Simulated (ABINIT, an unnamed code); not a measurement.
KZnF3 (Pm-3m), treated twice.

Symmetry: Pm-3m, No. 221, cubic system. The conventional cell has a = 4.050 Å, b = 4.050 Å, c = 4.050 Å, α = 90.00°, β = 90.00°, γ = 90.00°. Nearest to K lie 12 F at 2.86 Å. Zn has 6 F at 2.03 Å nearest. Nearest to F lie 2 Zn at 2.03 Å and 4 K at 2.86 Å. Farther neighbours and most contacts between anions are not listed.

```
K Zn F
1.0
     4.05000    0.00000    0.00000
     0.00000    4.05000    0.00000
     0.00000    0.00000    4.05000
K Zn F
1 1 3
Direct
  0.00000 0.00000 0.00000
  0.50000 0.50000 0.50000
  0.50000 0.50000 0.00000
  0.00000 0.50000 0.50000
  0.50000 0.00000 0.50000
```

The cell and positions come from the Crystallography Open Database and are kept as given unless a step says otherwise.

The first (ABINIT, G0W0 on LDA, norm-conserving files, 2×2×2 mesh, 69 bands, screening to 114.3 eV, Godby-Needs plasmon pole) moved the gap on the mesh from 3.74 eV to 7.88 eV.

What gap does the second give (ABINIT, G0W0 on LDA, norm-conserving files, 2×2×2 mesh, 69 bands, screening to 114.3 eV, von der Linden-Horsch plasmon pole)?

7.85 eV, that is −0.03 eV from the first. These two treatments agree here; that need not hold for other pole counts or grids.

In the G0W0 run levels were corrected at 2 k points alone, so a gap called «on the mesh» is the least over those, and an edge elsewhere would be missed.

The 2×2×2 mesh is coarse for this cell, which bears on the long-range parts of exchange and screening.

Wall times in the study that this comes from, which may hold more runs than are used here (ABINIT, LDA, KZnF3, 5 atoms, cutoff 36 Ha), all on 1 thread of Arm Neoverse V2, shared host:

| run | k-mesh | bands | screening cutoff | frequencies | runs | wall time |
| --- | --- | --- | --- | --- | --- | --- |
| SCF | 6×6×6 | – | – | – | 1 | 1.9 min |
| states at fixed density | 2×2×2 | 144 | – | – | 1 | 76 s |
| screening | 2×2×2 | 69 | 4.2 Ha | plasmon pole | 1 | 18 s |
| G0W0 self-energy | 2×2×2 | 69 | 4.2 Ha | plasmon pole | 2 | 5.4 to 7.9 s each |

Each time is that of one step. Some steps read the files of earlier runs, which need not all be listed here.

[Paths, hosts, dates, memory and timing lines, banners, echoed tables and standing remarks are left out of the program output.]

[Logs are printed without paths, hosts, clocks, repeated set-up lines and the standing remarks that a program may print on its own settings, such as how far it seeks lower states.]

[Runs of the session that timed out or met a known fault of the program may be left out.]

[Hosts, paths, dates, database ids (printed as entryN), source tags and the programs' standing remarks are cut or masked in the printed files.]

[G0W0 gaps are taken among the corrected bands and points alone; a level outside them can change the order at an edge.]

[Where the unnamed code stands beside ABINIT at settings called matched, ABINIT's density can come from a denser mesh and the files from another edition; pairs whose starting gaps differed by over 0.03 eV were left out, so agreement reads better than it is.]
